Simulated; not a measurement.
# The valence band of DyRuAsO as photoemission sees it, part 2 of 5

What would valence photoemission of DyRuAsO look like, and what sets its shape?

DFT, PBE, plane-wave PAW, default files, scalar-relativistic (the session's first sound run).

So far: The structure; Self-consistent run, DOS and bands.

In doubt: a part-filled 4f shell, where there is one, can sit in one of many states, so energies may not be the lowest and differences between runs may mislead.

### 2. Self-consistent run, DOS and bands (continued)

Simulated valence spectra by photon energy, shown to 13 eV, since a deeper line would dwarf them at some energies; the 100 % can be that line's tail at the edge; this run's widths, added to any smearing of the DOS itself: Gaussian 0.45 eV, Lorentzian 0.2 eV. The intensity by binding energy, zero at the Fermi level; values in % of the maximum within 13 eV:

```csv
binding energy (eV),21.2 eV,100 eV,1486.7 eV,5950 eV,8047.8 eV
-1.0,1.94,1.21,1.46,1.70,1.32
-0.5,4.54,3.47,4.10,4.46,3.39
0.0,27.2,30.0,33.9,33.9,24.9
0.5,70.5,42.0,53.9,60.8,46.3
1.0,81.8,9.37,24.5,40.7,33.6
1.5,52.3,5.83,14.6,25.6,21.5
2.0,47.0,12.5,16.2,24.0,19.7
2.5,80.0,47.8,49.6,57.0,44.1
3.0,94.4,61.1,61.0,69.5,53.7
3.5,96.7,83.8,84.5,90.2,68.3
4.0,79.7,84.5,82.3,83.9,62.7
4.5,91.8,40.3,33.9,47.7,39.5
5.0,68.6,17.5,16.7,35.6,32.8
5.5,37.8,7.87,8.86,21.8,20.8
6.0,10.5,2.50,2.76,6.17,5.76
6.5,2.67,1.01,1.04,1.85,1.67
7.0,1.48,0.654,0.681,1.18,1.08
7.5,1.01,0.479,0.508,0.940,0.886
8.0,0.756,0.373,0.407,0.841,0.825
8.5,0.600,0.303,0.346,0.838,0.860
9.0,0.502,0.258,0.316,0.940,1.01
9.5,0.452,0.231,0.321,1.24,1.39
10.0,0.481,0.235,0.408,2.13,2.49
10.5,1.08,0.405,1.09,7.72,9.26
11.0,7.15,2.39,8.43,66.1,79.9
11.5,-,1.87,6.38,51.8,62.9
12.0,-,0.702,2.10,17.8,21.8
12.5,-,0.210,0.476,3.45,4.17
```

Maxima picked by a test of local sharpness, so broad peaks and shoulders can be missing; peaks within 0.45 eV of a curve's cut are left out. Valence peaks, by row:

```csv
photon energy (eV),binding energy (eV),height (% of the maximum within 13 eV),main shell,its share (%)
21.2,4.55,92.32,O 2p,47.44
21.2,3.3,100,Ru 4d,48.05
21.2,0.85,85,Ru 4d,90.23
100,22.55,5.958,Dy 5p,84.94
100,21.15,5.203,Dy 5p,89.94
100,17.3,9.486,O 2s,95.06
100,3.75,100,Dy 4f,89.47
100,2.8,67.24,Dy 4f,81.96
100,0.3,55.82,Dy 4f,96.89
1487,22.6,31.38,Dy 5p,98.43
1487,21.15,28.44,Dy 5p,99.27
1487,17.3,7.475,O 2s,84.99
1487,11.2,10.44,As 4s,73.73
1487,3.75,100,Dy 4f,87.43
1487,2.8,67.14,Dy 4f,80.21
1487,0.3,64.15,Dy 4f,82.38
5950,22.6,335.8,Dy 5p,99.5
5950,21.15,306.1,Dy 5p,99.77
5950,17.3,25.6,O 2s,79.18
5950,11.2,82.63,As 4s,90.28
5950,3.7,100,Dy 4f,67.58
5950,2.8,73.17,Dy 4f,57.62
5950,0.35,65.83,Dy 4f,61.58
8048,22.6,407.6,Dy 5p,99.59
8048,21.15,371.8,Dy 5p,99.81
8048,17.3,25.64,O 2s,77.37
8048,11.2,100,As 4s,92.07
8048,3.7,74.33,Dy 4f,60.57
8048,2.8,55.72,Dy 4f,50.42
8048,0.35,48.84,Dy 4f,55.31
```

The intensity has structure finer than the step of the table below, so its rows give means over 2 eV, whole bins alone (the curve runs from -25.0 to 1.38 eV). Peaks (eV: height): Ru L-beta2 -1.2: 100.0; As K-beta valence -3.9: 100.0; As K-beta valence, E along x -3.8: 107; As K-beta valence, E along y -3.8: 107; As K-beta valence, E along z -4.3: 86.5.

Shapes are the site's partial DOS without matrix elements, which overweights lines from ligand s bands. The intensity by emission energy less the core level's binding energy, zero at the Fermi level; means over each step; 7 of 10 lines; values in % of the unpolarised maximum:

```csv
emission energy less the core level's binding energy (eV),Ru L-beta2,As K-beta valence,"As K-beta valence, E along x","As K-beta valence, E along y","As K-beta valence, E along z",As L3-N1,O K
-24,0.510,0.900,0.911,0.911,0.877,0.250,0.400
-22,0.646,1.29,1.33,1.33,1.20,0.387,1.77
-20,0.778,1.08,1.11,1.11,1.02,0.468,0.379
-18,1.00,1.16,1.16,1.16,1.17,0.761,0.0792
-16,1.41,1.50,1.50,1.50,1.52,1.57,0.0681
-14,2.36,2.19,2.14,2.14,2.29,5.51,0.0747
-12,5.88,3.78,3.51,3.51,4.30,57.3,0.176
-10,6.82,6.14,6.10,6.10,6.23,33.1,0.232
-8,9.44,14.3,14.7,14.7,13.4,3.60,0.553
-6,30.2,53.5,55.6,55.6,49.4,2.55,19.5
-4,72.8,96.3,102,102,83.8,3.77,84.4
-2,95.2,65.2,62.2,62.2,71.0,4.71,35.7
0,66.1,28.8,21.9,21.9,42.1,3.20,2.85
```

Shapes are the site's partial DOS without matrix elements, which overweights lines from ligand s bands. Emission peaks, by row:

```csv
line,energy (eV),height (%)
Ru L-beta2,-11.05,7.993
Ru L-beta2,-1.2,100
As K-beta valence,-3.9,100
"As K-beta valence, E along x",-3.8,107.4
"As K-beta valence, E along y",-3.8,107.4
"As K-beta valence, E along z",-4.3,86.52
As L3-N1,-11.25,100
O K,-4.5,100
O K,-3.15,81.69
"O K, E along x",-4.55,106.1
"O K, E along x",-3.25,77.57
"O K, E along y",-4.55,106.1
"O K, E along y",-3.25,77.57
"O K, E along z",-4.35,89.89
"O K, E along z",-2.95,93.96
```

Spin density in the ac plane at fractional y = 0.000, with atoms of Dy and Ru and As and O within 0.2 Å of it.

Ten even steps from '_' (0 e/Å³) to '@' (14 e/Å³), each cell a mean:
```
____________________________
____________________________
____________________________
____________________________
____________________________
____________________________
____________________________
____________________________
____________________________
____________________________
____________________________
____________________________
____________________________
____________________________
____________________________
____________________________
____________________________
____________________________
____________________________
____________--==..__________
__________..##@@==..________
____________--==::__________
____________________________
____________________________
```
Columns run along a (4.0 Å), rows up along c (8.0 Å). Atoms in or near the plane, at fractional coordinates: Dy at (0.50, 0.13), Ru at (0.00, 0.50), As at (0.50, 0.67), O at (0.00, 0.00).

Valence density in the ac plane at fractional y = 0.000, with atoms of Dy and Ru and As and O within 0.2 Å of it. It is the smooth field of the valence electrons, not physical close to the nuclei.

Values in e/Å³, 24 rows by 14 columns, each cell a mean:
```
 6  4  1  0  0  0  0  0  0  0  0  1  2  5
 2  1  1  0  0  0  0  0  0  0  0  0  1  2
 0  0  0  0  0  0  0  0  0  0  0  0  0  0
 0  0  0  0  0  0  0  0  0  0  0  0  0  0
 0  0  0  0  0  0  0  0  0  0  0  0  0  0
 0  0  0  0  0  1  1  2  1  1  0  0  0  0
 0  0  0  0  1  2  8 11  5  2  0  0  0  0
 0  0  0  0  1  5 21 29 14  3  1  0  0  0
 1  1  0  0  1  3 14 19  9  2  1  0  0  1
 3  2  1  1  1  1  3  4  2  1  1  1  1  2
 8  6  3  1  1  0  1  1  1  0  1  1  4  7
10  9  4  1  0  0  0  0  0  0  1  2  6  9
 9  8  3  1  0  0  0  0  0  0  0  1  5  8
 5  4  1  1  0  0  0  0  0  0  0  1  2  4
 1  1  0  0  0  0  0  0  0  0  0  0  1  1
 0  0  0  0  0  0  0  0  0  0  0  0  0  0
 0  0  0  0  0  0  0  0  0  0  0  0  0  0
 0  0  0  0  0  0  1  1  1  0  0  0  0  0
 0  0  0  0  1  2  3  4  3  1  0  0  0  0
 0  0  0  0  1  4 11 14  8  3  1  0  0  0
 0  0  0  0  2  6 21 28 14  5  1  0  0  0
 1  1  0  0  1  4 12 16  9  3  1  0  1  1
 4  3  1  1  1  2  4  4  3  1  1  1  2  3
 7  5  2  1  0  0  1  1  1  0  0  1  3  6
```
Columns run along a (4.0 Å), rows up along c (8.0 Å). Atoms in or near the plane, at fractional coordinates: Dy at (0.50, 0.13), Ru at (0.00, 0.50), As at (0.50, 0.67), O at (0.00, 0.00).

ELF in the ac plane at fractional y = 0.000, with atoms of Dy and Ru and As and O within 0.2 Å of it. It is the smooth field of the valence electrons, not physical close to the nuclei.

Ten even steps from '_' (0.04) to '@' (0.80), each cell a mean:
```
##@@@@##..__________--%%@@%%
@@@@%%++..__________::**@@@@
%%##==..__....::..____::++##
::..____::++##%%##==..__..::
____..--##@@@@@@@@%%++::____
__..--**%%@@%%%%%%@@%%++::..
::::++##%%##==--++####**--::
::--++**##++::::::++##**==--
----==++##++::..--****++----
**++====****++==++**++====**
####**====++++++++++====####
--**##==::--======----++%%++
++####==::::::::::::::++%%##
%%##++::..::::..::::..--**##
==--::::::::......::::::--==
--::::::....______..::::::::
::::::..______________..::::
....____..--======--______..
______..++%%%%%%@@%%--______
..____::%%@@%%**@@@@++..____
++==..::%%@@==__**@@**..::==
@@@@==::**@@##**@@@@==::##@@
%%@@%%----##@@@@@@**::++@@@@
==%%@@**..::++++==::::##@@**
```
Columns run along a (4.0 Å), rows up along c (8.0 Å). Atoms in or near the plane, at fractional coordinates: Dy at (0.50, 0.13), Ru at (0.00, 0.50), As at (0.50, 0.67), O at (0.00, 0.00).

The spectra weight each projected shell by its atomic cross section (Dirac–Hartree–Slater) and angular factor, for unpolarised light with the analyser at 54.7° from the beam. Broadening, on top of any smearing of the DOS itself: a Gaussian of 0.45 eV and a Lorentzian of 0.2 eV plus 0 times the binding energy (full widths), Fermi edge at 300 K. Curves are cut 10 eV under the photon energy, above any shell that the free atom's threshold puts out of reach, or at the lower edge of the window: 11.2 eV at 21.2 eV, 25.1 eV at 100 eV, 25.1 eV at 1486.7 eV, 25.1 eV at 5950 eV and 25.1 eV at 8047.8 eV. A star in tables and legends marks shells that hold the states left over by the projection (0.5 % of the filled ones), a stand-in for orbitals that the files don't project on. Dipole terms alone, which is rough above 3 keV; no background, satellites or final-state effects.

Share of each shell in the spectrum's area (%), by photon energy:

```csv
shell,21.2 eV,100 eV,1486.7 eV,5950 eV,8047.8 eV
Dy 5p,0.0,3.8,17.9,60.3,67.6
Dy 5d,7.1,0.3,1.7,2.2,1.9
Dy 4f,2.7,71.8,54.7,13.3,8.2
Ru 4d,55.9,1.7,16.6,8.8,6.4
As 4s,0.0,1.0,2.4,7.3,8.3
As 4p,8.4,0.8,3.0,3.9,3.5
O 2s,0.0,4.9,2.7,2.7,2.4
O 2p,25.9,15.6,0.5,0.1,0.1
```

At this lattice the functional leaves a pressure of 3.8 GPa, which widens the bands against the functional's own equilibrium. At the Fermi level the DOS is 6.06 states/eV a cell, and on the broadened curves Dy 4f holds 58 % of the total there.

Measured cost of this study's runs, whether or not they are used above (SCF, bands and DOS, DyAsRuO, 8 atoms, k-mesh 6×6×4, dense mesh 10×10×6), all on 4 threads of Arm Neoverse N1, shared host:

| level | cutoff | wall time |
| --- | --- | --- |
| PBE, spin-polarised | 420 eV | 10 min |
| PBE, spin-orbit | 420 eV | 23 min |
| PBE+U, spin-polarised | 420 eV | 16 min |
| r2SCAN, spin-polarised | 500 eV | 18 min |

(Continued in part 3 of 5.)

[Logs are printed without paths, hosts, clocks, repeated set-up lines and the standing remarks that a program may print on its own settings, such as how far it seeks lower states.]

[Hosts, paths, dates, database ids (printed as entryN), source tags and the programs' standing remarks are cut or masked in the printed files.]

[Maps of the electrostatic potential energy from the program leave out the sawtooth potential of an applied field or a dipole correction, so their vacuum need not be flat; work functions include it.]

[Peak lists hold at most the 14 tallest peaks of each spectrum; further lines can be left out.]
